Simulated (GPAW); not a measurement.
## How CdSe absorbs and reflects light

Wanted: where CdSe starts to absorb, how strongly, and its refractive index.

Method: DFT, LDA, plane-wave PAW (GPAW data sets), scalar-relativistic, RPA, optical limit, in GPAW 26.7.0.

### Step 1. Starting point

The structure is cubic, space group F-43m (No. 216). The conventional cell has a = 6.141 Å, b = 6.141 Å, c = 6.141 Å, α = 90.00°, β = 90.00°, γ = 90.00°. Nearest to Cd lie 4 Se at 2.66 Å. Nearest to Se lie 4 Cd at 2.66 Å. Farther neighbours and most contacts between anions are not listed.

### Step 2. Ground state

First the ground state: is it a metal or has it a gap?

This step: DFT, LDA, plane-wave PAW (GPAW data sets), scalar-relativistic, ground state (GPAW 26.7.0).

File gs.py:

```python
from ase import Atoms
from ase.dft.bandgap import bandgap
from gpaw import GPAW, PW, FermiDirac

atoms = Atoms(['Cd', 'Se'],
              cell=[[0.000000000000, 3.070271198600, 3.070271198600],
                    [3.070271198600, 0.000000000000, 3.070271198600],
                    [3.070271198600, 3.070271198600, 0.000000000000]],
              scaled_positions=[[0.000000000000, 0.000000000000, 0.000000000000],
                                [0.250000000000, 0.250000000000, 0.250000000000]],
              pbc=[True, True, True])
atoms.calc = GPAW(mode=PW(500), xc='LDA', kpts={'size': (6, 6, 6), 'gamma': True},
                  occupations=FermiDirac(0.05), maxiter=150, txt='gs.txt')
print('energy (eV)', atoms.get_potential_energy())
print('Fermi level (eV)', atoms.calc.get_fermi_level())
print('valence electrons', atoms.calc.get_number_of_electrons())
print('gap (eV)', bandgap(atoms.calc, output=None)[0])
print('direct gap (eV)', bandgap(atoms.calc, direct=True, output=None)[0])
atoms.calc.write('gs.gpw')
```

Command:

```sh
> OMP_NUM_THREADS=1 python gs.py
```

Numbers of over 12 decimals in the logs are rounded to 6 here.

What it wrote:

```text
__  _  _
 | _ |_)|_||  |
 |__||  | ||/\| - 26.7.0

Versions:
  Python: 3.12.14
  ASE:    3.29.0
  Numpy:  2.5.5
  Scipy:  1.18.1
  Libxc:  7.0.0

Input parameters:
  mode=PW(ecut=500.0),
  kpts=MonkhorstPack(size=(6, 6, 6), gamma=True),
  maxiter=150,
  occupations=Occupations(name='fermi-dirac', width=0.05, fixmagmom=False),
  xc=XC(name='LDA')

Diagonalizing LCAO Hamiltonian
Converting LCAO to pw mode

            Se

       Cd

Atoms  # Å, Bohr magnetons
|   | symbol |        x |        y |        z |    initial magnetic moments |
| 0 |     Cd | 0.000000 | 0.000000 | 0.000000 | ( 0.0000,  0.0000,  0.0000) |
| 1 |     Se | 1.535136 | 1.535136 | 1.535136 | ( 0.0000,  0.0000,  0.0000) |

Unit cell  # Å
| periodic |        x |        y |        z |  lengths |    angles |
|      yes | 0.000000 | 3.070271 | 3.070271 | 4.342019 | 60.000000 |
|      yes | 3.070271 | 0.000000 | 3.070271 | 4.342019 | 60.000000 |
|      yes | 3.070271 | 3.070271 | 0.000000 | 4.342019 | 60.000000 |

Number of symmetries: 24
Symmetry operations  # r_c * U_cc + t_c -> r_c
|    | kind |            matrix            |
|  0 |  E   |  1, 0, 0,  0, 1, 0,  0, 0, 1 |
|  1 |  σ   |  1, 0, 0,  0, 0, 1,  0, 1, 0 |
|  2 |  σ   |  1, 0,-1,  0, 1,-1,  0, 0,-1 |
|  3 |  C3  |  1, 0,-1,  0, 0,-1,  0, 1,-1 |
|  4 |  C3  |  1,-1, 0,  0,-1, 1,  0,-1, 0 |
|  5 |  σ   |  1,-1, 0,  0,-1, 0,  0,-1, 1 |
|  6 |  σ   |  0, 1, 0,  1, 0, 0,  0, 0, 1 |
|  7 |  C3  |  0, 1, 0,  0, 0, 1,  1, 0, 0 |
|  8 |  C2  |  0, 1,-1,  1, 0,-1,  0, 0,-1 |
|  9 |  S4  |  0, 1,-1,  0, 0,-1,  1, 0,-1 |
| 10 |  C3  |  0, 0, 1,  1, 0, 0,  0, 1, 0 |
| 11 |  σ   |  0, 0, 1,  0, 1, 0,  1, 0, 0 |
| 12 |  S4  |  0, 0,-1,  1, 0,-1,  0, 1,-1 |
| 13 |  C3  |  0, 0,-1,  0, 1,-1,  1, 0,-1 |
| 14 |  S4  |  0,-1, 1,  1,-1, 0,  0,-1, 0 |
| 15 |  C2  |  0,-1, 1,  0,-1, 0,  1,-1, 0 |
| 16 |  C3  |  0,-1, 0,  1,-1, 0,  0,-1, 1 |
| 17 |  S4  |  0,-1, 0,  0,-1, 1,  1,-1, 0 |
| 18 |  S4  | -1, 1, 0, -1, 0, 1, -1, 0, 0 |
| 19 |  C3  | -1, 1, 0, -1, 0, 0, -1, 0, 1 |
| 20 |  C3  | -1, 0, 1, -1, 1, 0, -1, 0, 0 |
| 21 |  S4  | -1, 0, 1, -1, 0, 0, -1, 1, 0 |
| 22 |  σ   | -1, 0, 0, -1, 1, 0, -1, 0, 1 |
| 23 |  C2  | -1, 0, 0, -1, 0, 1, -1, 1, 0 |

BZ-sampling:
  Number of BZ points: 216
  Number of IBZ points: 16

  Monkhorst-Pack size: [6, 6, 6]
  Monkhorst-Pack shift: [0.083333, 0.083333, 0.083333]

K-points  # in reciprocal-cell coordinates
|     |                                coordinates |     weight |
|   0 | (  0.00000000,   0.00000000,   0.00000000) | 0.00462963 |
|   1 | (  0.16666667,   0.16666667,   0.00000000) | 0.02777778 |
|   2 | (  0.16666667,   0.16666667,   0.16666667) | 0.03703704 |
|   3 | (  0.33333333,   0.16666667,   0.16666667) | 0.05555556 |
|   4 | (  0.33333333,   0.33333333,  -0.33333333) | 0.05555556 |
|   5 | (  0.33333333,   0.33333333,   0.00000000) | 0.02777778 |
|   6 | (  0.33333333,   0.33333333,   0.16666667) | 0.11111111 |
|   7 | (  0.33333333,   0.33333333,   0.33333333) | 0.03703704 |
|   8 | (  0.50000000,   0.33333333,  -0.33333333) | 0.11111111 |
|   9 | (  0.50000000,   0.33333333,  -0.16666667) | 0.05555556 |
| ... |                                            |            |
|  15 | (  0.50000000,   0.50000000,   0.50000000) | 0.01851852 |

Plane wave coefficients: 1484
Cutoff: 500.0 eV

Spin-components: 1 (collinear spins)
Bands:           13
Projectors:      11
Spin-degeneracy: 2
Datatype:        complex128

Parallelization:
  kpt:    1
  domain: 1
  band:   1

Density:
  Valence electrons: 18.0
  Components: 1
  Grid points: [24 24 24]
  Charge: 0.0  # |e|

Potential:
  Grid points: [24 24 24]

species:
  Cd:
    name:    Cadmium
    id:
    Z:       48.0
    valence: 12
    core:    36
    charge:  0.0  # [|e|]
    compensation charges:
      type: gauss
      rc: 0.38  # [Å]
      lmax: 2
    cutoffs:
      filter: 2.12  # [Å]
      core: 2.62  # [Å]
    projectors
    | kind |    occ | energy [eV] | rcut [Å] |
    |   5s |  2.000 |      -5.950 |    1.191 |
    |   5p |  0.000 |      -1.328 |    1.228 |
    |   4d | 10.000 |     -11.904 |    1.164 |
    |    s |        |      21.261 |    1.191 |
    |    p |        |      25.883 |    1.228 |
    |    d |        |      15.307 |    1.164 |

    Using partial waves for Cd as LCAO basis

  Se:
    name:    Selenium
    id:
    Z:       34.0
    valence: 6
    core:    28
    charge:  0.0  # [|e|]
    compensation charges:
      type: gauss
      rc: 0.27  # [Å]
      lmax: 2
    cutoffs:
      filter: 1.77  # [Å]
      core: 2.67  # [Å]
    projectors
    | kind |    occ | energy [eV] | rcut [Å] |
    |   4s |  2.000 |     -17.472 |    0.847 |
    |   4p |  4.000 |      -6.656 |    1.005 |
    |    s |        |       9.739 |    0.847 |
    |    p |        |      20.555 |    1.005 |
    |    d |        |       0.000 |    0.847 |

    Using partial waves for Se as LCAO basis

Reference energy: -218053.140292  # eV

eigensolver:
  PPCG
  Converge bands: occupied
  niter=2

density mixing:
  MSR1-Mixer
  Pratt-step length: 0.05
  Maximum mixing coefficient: 0.75
  Old densities: 10
  SVD Regularization: 0.005
  Good broyden scale: 1.0
  Trust region scale: 1.0
  Backstep threshold: 4.0
  History deletion threshold: 6.0
  Fourier metric: weight=20.0, sigma=0.015

occupation numbers:
  Fermi-Dirac:
    width: 0.0500  # eV

poisson solver:
  ecut: 4000.0  # eV

xc functional:
  name: None

convergence criteria:
- Maximum [total energy] change in last 3 cyles: 0.0005 eV / valence electron
- Maximum integral of absolute [dens]ity change: 0.0001 electrons / valence electron
- Maximum integral of absolute [eigenst]ate change: 4e-08 eV^2 / valence electron
maximum number of iterations: 150

SCF iterations
|iter     |      energy | eigst |  dens |
|iter:   1||   -7.268443 | -0.58 |       |
|iter:   2||   -7.194188 | -2.51 | -1.20 |
|iter:   3||   -6.924954 | -1.38 | -1.24 |
|iter:   4||   -6.918849 | -3.28 | -1.78 |
|iter:   5||   -6.917572c| -3.60 | -2.25 |
|iter:   6||   -6.917562c| -5.09 | -2.94 |
|iter:   7||   -6.917563c| -6.43 | -3.56 |
|iter:   8||   -6.917563c| -7.28 | -4.67c|
|iter:   9||   -6.917563c| -7.72c| -5.21c|

Converged in 9 steps
SCF loop duration: 5.936 s (0.660 s/step)
Energy contributions relative to reference atoms: (reference = -218053.140292)

Energy contributions:
  Kinetic:          13.458266
  Coulomb:         -12.457454
  Zero:              0.044880
  External:          0.000000
  Xc:               -7.963045
  Entropy:          -0.000420
  Spinorbit:         0.000000
  ----------------------------
  Free energy:      -6.917773
  Extrapolated:     -6.917563

dipole moment: (-23.587708, -23.587708, -23.587708)  # |e|*Ang

Fermi level: 3.189
Eigenvalues  # (at kpt = [0.000, 0.000, 0.000])
| band index |      eig [eV] | occ [0-2] |
|          0 |        -9.499 |     2.000 |
|          1 |        -4.778 |     2.000 |
|          2 |        -4.778 |     2.000 |
|          3 |        -4.778 |     2.000 |
|          4 |        -4.424 |     2.000 |
|          5 |        -4.424 |     2.000 |
|          6 |         3.024 |     1.930 |
|          7 |         3.024 |     1.930 |
|          8 |         3.024 |     1.930 |
|          9 |         3.291 |     0.232 |
|         10 |         8.798 |     0.000 |
|         11 |         8.798 |     0.000 |
|         12 |         8.798 |     0.000 |

Gap: 0.267 eV
Transition (v -> c):
  (s=0, k=0, n=8, [0.00, 0.00, 0.00]) -> (s=0, k=0, n=9, [0.00, 0.00, 0.00])
No difference between direct/indirect transitions

--- standard output ---
energy (eV) -6.917563
Fermi level (eV) 3.189118
valence electrons 18.0
gap (eV) 0.266928
direct gap (eV) 0.266928
```

Run time: 7.4 s. Hardware: 1 thread of Arm Neoverse V1, shared host; peak memory 0.14 GiB.

Numbers from this step:

- energy: -6.918 eV
- Fermi energy: 3.189 eV
- gap on the k-mesh: 0.2669 eV
- direct gap on the mesh: 0.2669 eV
- electrons: 18

There is a gap, 0.27 eV on this mesh (points off the mesh can give less), so no carriers' term is needed.

### Step 3. Bands for the response

The response needs many more empty bands than the density does.

This step: DFT, LDA, plane-wave PAW (GPAW data sets), scalar-relativistic, bands at fixed density (GPAW 26.7.0).

File nscf.py:

```python
from ase.dft.bandgap import bandgap
from gpaw import GPAW, FermiDirac

calc = GPAW('gs.gpw').fixed_density(kpts={'size': (10, 10, 10), 'gamma': True}, nbands=43, convergence={'bands': 37},
                                    occupations=FermiDirac(0.001), txt='nscf.txt')
print('gap (eV)', bandgap(calc, output=None)[0])
print('direct gap (eV)', bandgap(calc, direct=True, output=None)[0])
print('top band over the Fermi level (eV)', min(calc.get_eigenvalues(kpt=k)[36] for k in range(len(calc.get_ibz_k_points()))) - calc.get_fermi_level())
calc.write('full.gpw', mode='all')
```

Command:

```sh
> OMP_NUM_THREADS=1 python nscf.py
```

What it wrote:

```text
Diagonalizing LCAO Hamiltonian
Converting LCAO to pw mode
convergence criteria:
- Maximum integral of absolute [eigenst]ate change: 4e-08 eV^2 / valence electron
maximum number of iterations: 150

SCF iterations
|iter     |      energy | eigst |  dens |
|iter:   1||             | +3.62 |       |
|iter:   2||             | +2.14 |       |
|iter:   3||             | +1.16 |       |
|iter:   4||             | +0.18 |       |
|iter:   5||             | -0.67 |       |
|iter:   6||             | -1.45 |       |
|iter:   7||             | -2.20 |       |
|iter:   8||             | -2.91 |       |
|iter:   9||             | -3.61 |       |
|iter:  10||             | -4.27 |       |
|iter:  11||             | -4.92 |       |
|iter:  12||             | -5.54 |       |
|iter:  13||             | -6.13 |       |
|iter:  14||             | -6.71 |       |
|iter:  15||             | -7.21 |       |
|iter:  16||             | -7.72c|       |
SCF steps: 16
  __  _  _
 | _ |_)|_||  |
 |__||  | ||/\| - 26.7.0

Versions:
  Python: 3.12.14
  ASE:    3.29.0
  Numpy:  2.5.5
  Scipy:  1.18.1
  Libxc:  7.0.0

Input parameters:
  mode=PW(ecut=500.0),
  convergence={'bands': 37},
  gpts=array([24, 24, 24]),
  kpts=MonkhorstPack(size=(10, 10, 10), gamma=True),
  maxiter=150,
  nbands=43,
  occupations=Occupations(name='fermi-dirac', width=0.001, fixmagmom=False),
  parallel={},
  xc=XC(name='LDA')

--- standard output ---
gap (eV) 0.266928
direct gap (eV) 0.266928
top band over the Fermi level (eV) 30.870953
```

It took 95 s on 1 thread; peak memory 0.21 GiB.

### Step 4. Dielectric function, RPA

Transitions between filled and empty bands, summed over the zone, give the optical response, so mesh, band count and broadening shape it.

The induced potential is part of this response.

This step: DFT, LDA, plane-wave PAW (GPAW data sets), scalar-relativistic, RPA, optical limit (GPAW 26.7.0).

File df.py:

```python
from gpaw.response.df import DielectricFunction

df = DielectricFunction('full.gpw', frequencies={'type': 'nonlinear', 'domega0': 0.03, 'omega2': 8},
                        ecut=50,
                        eta=0.15,
                        nbands=37,
                        txt='df.txt')
for direction in ['x']:
    df.get_dielectric_function(xc='RPA', direction=direction, filename=f'df_{direction}.csv')
```

Command:

```sh
> OMP_NUM_THREADS=1 python df.py
```

What it wrote:

```text
Using integrator: PointIntegrator
NonLinearFrequencyDescriptor(from 0.000 to 46.548 eV, 456 points)
Nonperiodic BCs:  [False False False]
Using integrator: PointIntegrator
NonLinearFrequencyDescriptor(from 0.000 to 46.548 eV, 456 points)
Nonperiodic BCs:  [False False False]

Calculating chi0 body with:
    Ground state adapter containing:
    Number of spins: 1
    Number of kpoints: 1000
    Number of irreducible kpoints: 47
    Number of completely occupied states: 9
    Number of partially occupied states: 9

    Linear response parametrization:
    q_c: [0.0, 0.0, 0.0]
    Number of frequency points: 456
    Planewave cutoff: 50.0
    Number of bands: 37
    Number of planewaves: 59
    Broadening (eta): 0.15

Integrating chi0 body.

Symmetries of q_c:
    Direct symmetries (Uq -> q): 24
    Indirect symmetries (TUq -> q): 24
In total 48 allowed symmetries.

47 groups of equivalent kpoints. 95.3% reduction.

Integral kind: spectral function

Calculating chi0 optical extensions with:
    Ground state adapter containing:
    Number of spins: 1
    Number of kpoints: 1000
    Number of irreducible kpoints: 47
    Number of completely occupied states: 9
    Number of partially occupied states: 9

    Linear response parametrization:
    Number of frequency points: 456
    Planewave cutoff: 50.0
    Number of bands: 37
    Number of planewaves: 59
    Broadening (eta): 0.15
Integrating chi0 head and wings.

Symmetries of q_c:
    Direct symmetries (Uq -> q): 24
    Indirect symmetries (TUq -> q): 24
In total 48 allowed symmetries.

47 groups of equivalent kpoints. 95.3% reduction.

Integral kind: spectral function wings
```

It took 12 s on 1 thread; peak memory 0.3 GiB.

Numbers from this step:

```
electronic dielectric constant ε∞, mean over x, y and z (by symmetry where fewer were run) : 25.54
```

Some rows of df_x.csv (energy; Re and Im without local fields; Re and Im with them):

```text
0.000000, 26.412582, 0.000000, 25.543663, 0.000000
0.429336, 2.615004, 8.986611, 1.777625, 8.993469
0.878195, 7.556695, 1.647707, 6.668236, 1.618175
1.347938, 6.464636, 3.004476, 5.560205, 2.943442
1.840057, 8.065295, 3.038263, 7.054230, 2.885485
2.356191, 9.011447, 3.542652, 7.851339, 3.220757
2.898142, 7.111574, 4.805853, 5.995647, 4.363628
3.467895, 4.602523, 6.912330, 3.853141, 6.353969
4.067647, 5.942906, 5.754490, 4.709478, 4.911510
4.699832, 6.159583, 6.334878, 4.647561, 4.987182
5.367152, 1.502646, 8.961151, 1.502591, 7.110297
6.072622, 0.359687, 5.091919, 0.031614, 4.004297
6.819608, -0.316479, 7.194139, 0.835205, 5.202972
7.611886, -2.643265, 5.111799, -0.651757, 4.719961
8.453705, -2.034630, 2.495268, -1.393523, 2.626176
9.349861, -1.081759, 1.624426, -0.770220, 1.531369
10.305790, -0.634873, 1.595508, -0.241828, 1.389628
11.327680, -0.617570, 1.245155, -0.167629, 1.226233
12.422601, -0.160162, 0.808276, 0.004508, 0.816433
13.598673, 0.180918, 0.905821, 0.332651, 0.743919
```

The Im ε, E ∥ x has structure finer than the step of the table below, so its rows give means over 0.5 eV, whole bins alone (the curve runs from 0 to 14.0 eV). Peaks (eV: height): 0.27: 19.2, 5.12: 7.49.

Sum at mesh points, not converged in k; values under the direct gap are tails of Lorentzian lines. Table of Im ε, E ∥ x by photon energy; means over each step:

photon energy (eV), Im ε, E ∥ x and a bar:
```
      0.5        8.1 ##############################
      1.0        2.5 #######
      1.5        2.6 ########
      2.0        3.0 #########
      2.5        4.5 ###############
      3.0        5.2 ##################
      3.5        5.8 #####################
      4.0        4.8 #################
      4.5        5.0 ##################
      5.0        7.0 ##########################
      5.5        6.7 ########################
      6.0        4.4 ###############
      6.5        4.6 ################
      7.0        5.3 ###################
      7.5        4.6 ################
      8.0        3.5 ###########
      8.5        2.5 #######
      9.0        1.7 ####
      9.5        1.5 ###
     10.0        1.3 ##
     10.5        1.3 ###
     11.0        1.1 ##
     11.5        1.1 ##
     12.0        0.9 #
     12.5        0.8 
     13.0        0.7 
     13.5        0.7
```

The reflectivity at normal incidence, E ∥ x has structure finer than the step of the table below, so its rows give means over 0.5 eV, whole bins alone (the curve runs from 0 to 14.0 eV). Peaks (eV: height): 0.24: 48.0, 1.18: 25.7, 3.18: 28.8, 5.56: 35.2, 8.03: 42.4, 11.63: 26.0.

Sum at mesh points, not converged in k. Reflectivity at normal incidence, E ∥ x against photon energy; means over each step:

```tsv
photon energy (eV)	reflectivity at normal incidence, E ∥ x (%)
0.5	29.9
1.0	22.5
1.5	21.1
2.0	23.0
2.5	26.1
3.0	26.1
3.5	26.3
4.0	23.2
4.5	23.9
5.0	30.0
5.5	33.6
6.0	28.4
6.5	24.5
7.0	31.7
7.5	33.4
8.0	41.2
8.5	39.1
9.0	37.2
9.5	30.9
10.0	26.4
10.5	23.5
11.0	22.0
11.5	23.3
12.0	20.8
12.5	17.2
13.0	13.2
13.5	9.90
```

The Im ε, E ∥ x has structure finer than the step of the table below, so its rows give means over 0.5 eV, whole bins alone (the curve runs from 0 to 14.0 eV). Peaks (eV: height): without local fields 0.27: 19.3, 3.18: 7.27, 5.08: 9.49, 6.55: 7.65; with local fields 0.27: 19.2, 5.12: 7.49.

Sum at mesh points, not converged in k; values under the direct gap are tails of Lorentzian lines. Im ε, E ∥ x against photon energy; means over each step:

```tsv
photon energy (eV)	without local fields	with local fields
0.5	8.07	8.07
1.0	2.58	2.52
1.5	2.71	2.62
2.0	3.17	2.98
2.5	4.87	4.47
3.0	5.80	5.21
3.5	6.36	5.82
4.0	5.48	4.79
4.5	6.10	5.05
5.0	8.93	6.96
5.5	8.26	6.72
6.0	5.65	4.45
6.5	6.90	4.61
7.0	6.78	5.29
7.5	5.18	4.57
8.0	3.16	3.49
8.5	2.33	2.46
9.0	1.76	1.74
9.5	1.59	1.49
10.0	1.46	1.30
10.5	1.47	1.33
11.0	1.24	1.14
11.5	1.04	1.11
12.0	0.809	0.850
12.5	0.768	0.769
13.0	0.777	0.716
13.5	0.856	0.726
```

The loss function −Im 1/ε at q → 0, E ∥ x has structure finer than the step of the table below, so its rows give means over 0.5 eV, whole bins alone (the curve runs from 0 to 14.0 eV). Peaks (eV: height): 12.67: 1.42.

Sum at mesh points, not converged in k; values under the direct gap are tails of Lorentzian lines. Loss function −Im 1/ε at q → 0, E ∥ x against energy loss; means over each step:

```tsv
energy loss (eV)	loss function −Im 1/ε at q → 0, E ∥ x
0.5	0.0972
1.0	0.0426
1.5	0.0558
2.0	0.0507
2.5	0.0603
3.0	0.0776
3.5	0.116
4.0	0.119
4.5	0.120
5.0	0.109
5.5	0.147
6.0	0.227
6.5	0.200
7.0	0.187
7.5	0.214
8.0	0.229
8.5	0.306
9.0	0.420
9.5	0.560
10.0	0.697
10.5	0.717
11.0	0.848
11.5	0.859
12.0	1.15
12.5	1.30
13.0	1.34
13.5	1.20
```

Optical constants at common wavelengths, from n + ik = √ε:

```tsv
wavelength (nm)	n	k	R (%)	1/α
1550	2.47	0.346	18.7	357 nm
633	2.70	0.523	22.6	96 nm
450	2.60	0.949	24.9	38 nm
405	2.82	0.936	27.1	34 nm
308	2.37	0.969	22.9	25 nm
248	2.46	1.497	30.8	13 nm
193	1.80	1.212	22.6	13 nm
```

Below the direct gap, k and the depth come from the tails of the Lorentzian lines, not from transitions.

Rows near the edge hang on the gap, which this functional as a rule makes too small, and phonon-assisted absorption is left out.

### Step 5. Summary of results

| Property | Result |
| --- | --- |
| electronic dielectric constant ε∞, mean over x, y and z (by symmetry where fewer were run) (RPA) | 25.5 |

At this level (LDA, RPA) CdSe has ε∞ = 25.5 and n = 2.47 at 1550 nm. On the mesh the gap is 0.27 eV and the least direct gap 0.27 eV. Local fields change the static value along x from 26.41 to 25.54 (-3 %). Excitons and phonon-assisted transitions are missing; LDA gaps are as a rule too small, which pulls the onset down and ε∞ up. The gap is small and seen on the mesh alone; bands may touch between the points, and no carriers' term was added. In this version of GPAW the matrix elements of the optical limit are incomplete, which can lower ε − 1 by up to a tenth where first-row anions or d states rule, and shift it by more in d metals. The sum runs over mesh points 0.18 Å⁻¹ apart with no interpolation, so peaks are partly noise of the mesh; over so small a direct gap single mesh points weigh heavily, so ε∞, n and their changes from run to run can be far off.

[Machine, clock and banner lines and Python warnings are left out of the logs.]

[Logs are printed without paths, hosts, clocks, repeated set-up lines and the standing remarks that a program may print on its own settings, such as how far it seeks lower states.]

[Hosts, paths, dates, database ids (printed as entryN), source tags and the programs' standing remarks are cut or masked in the printed files.]
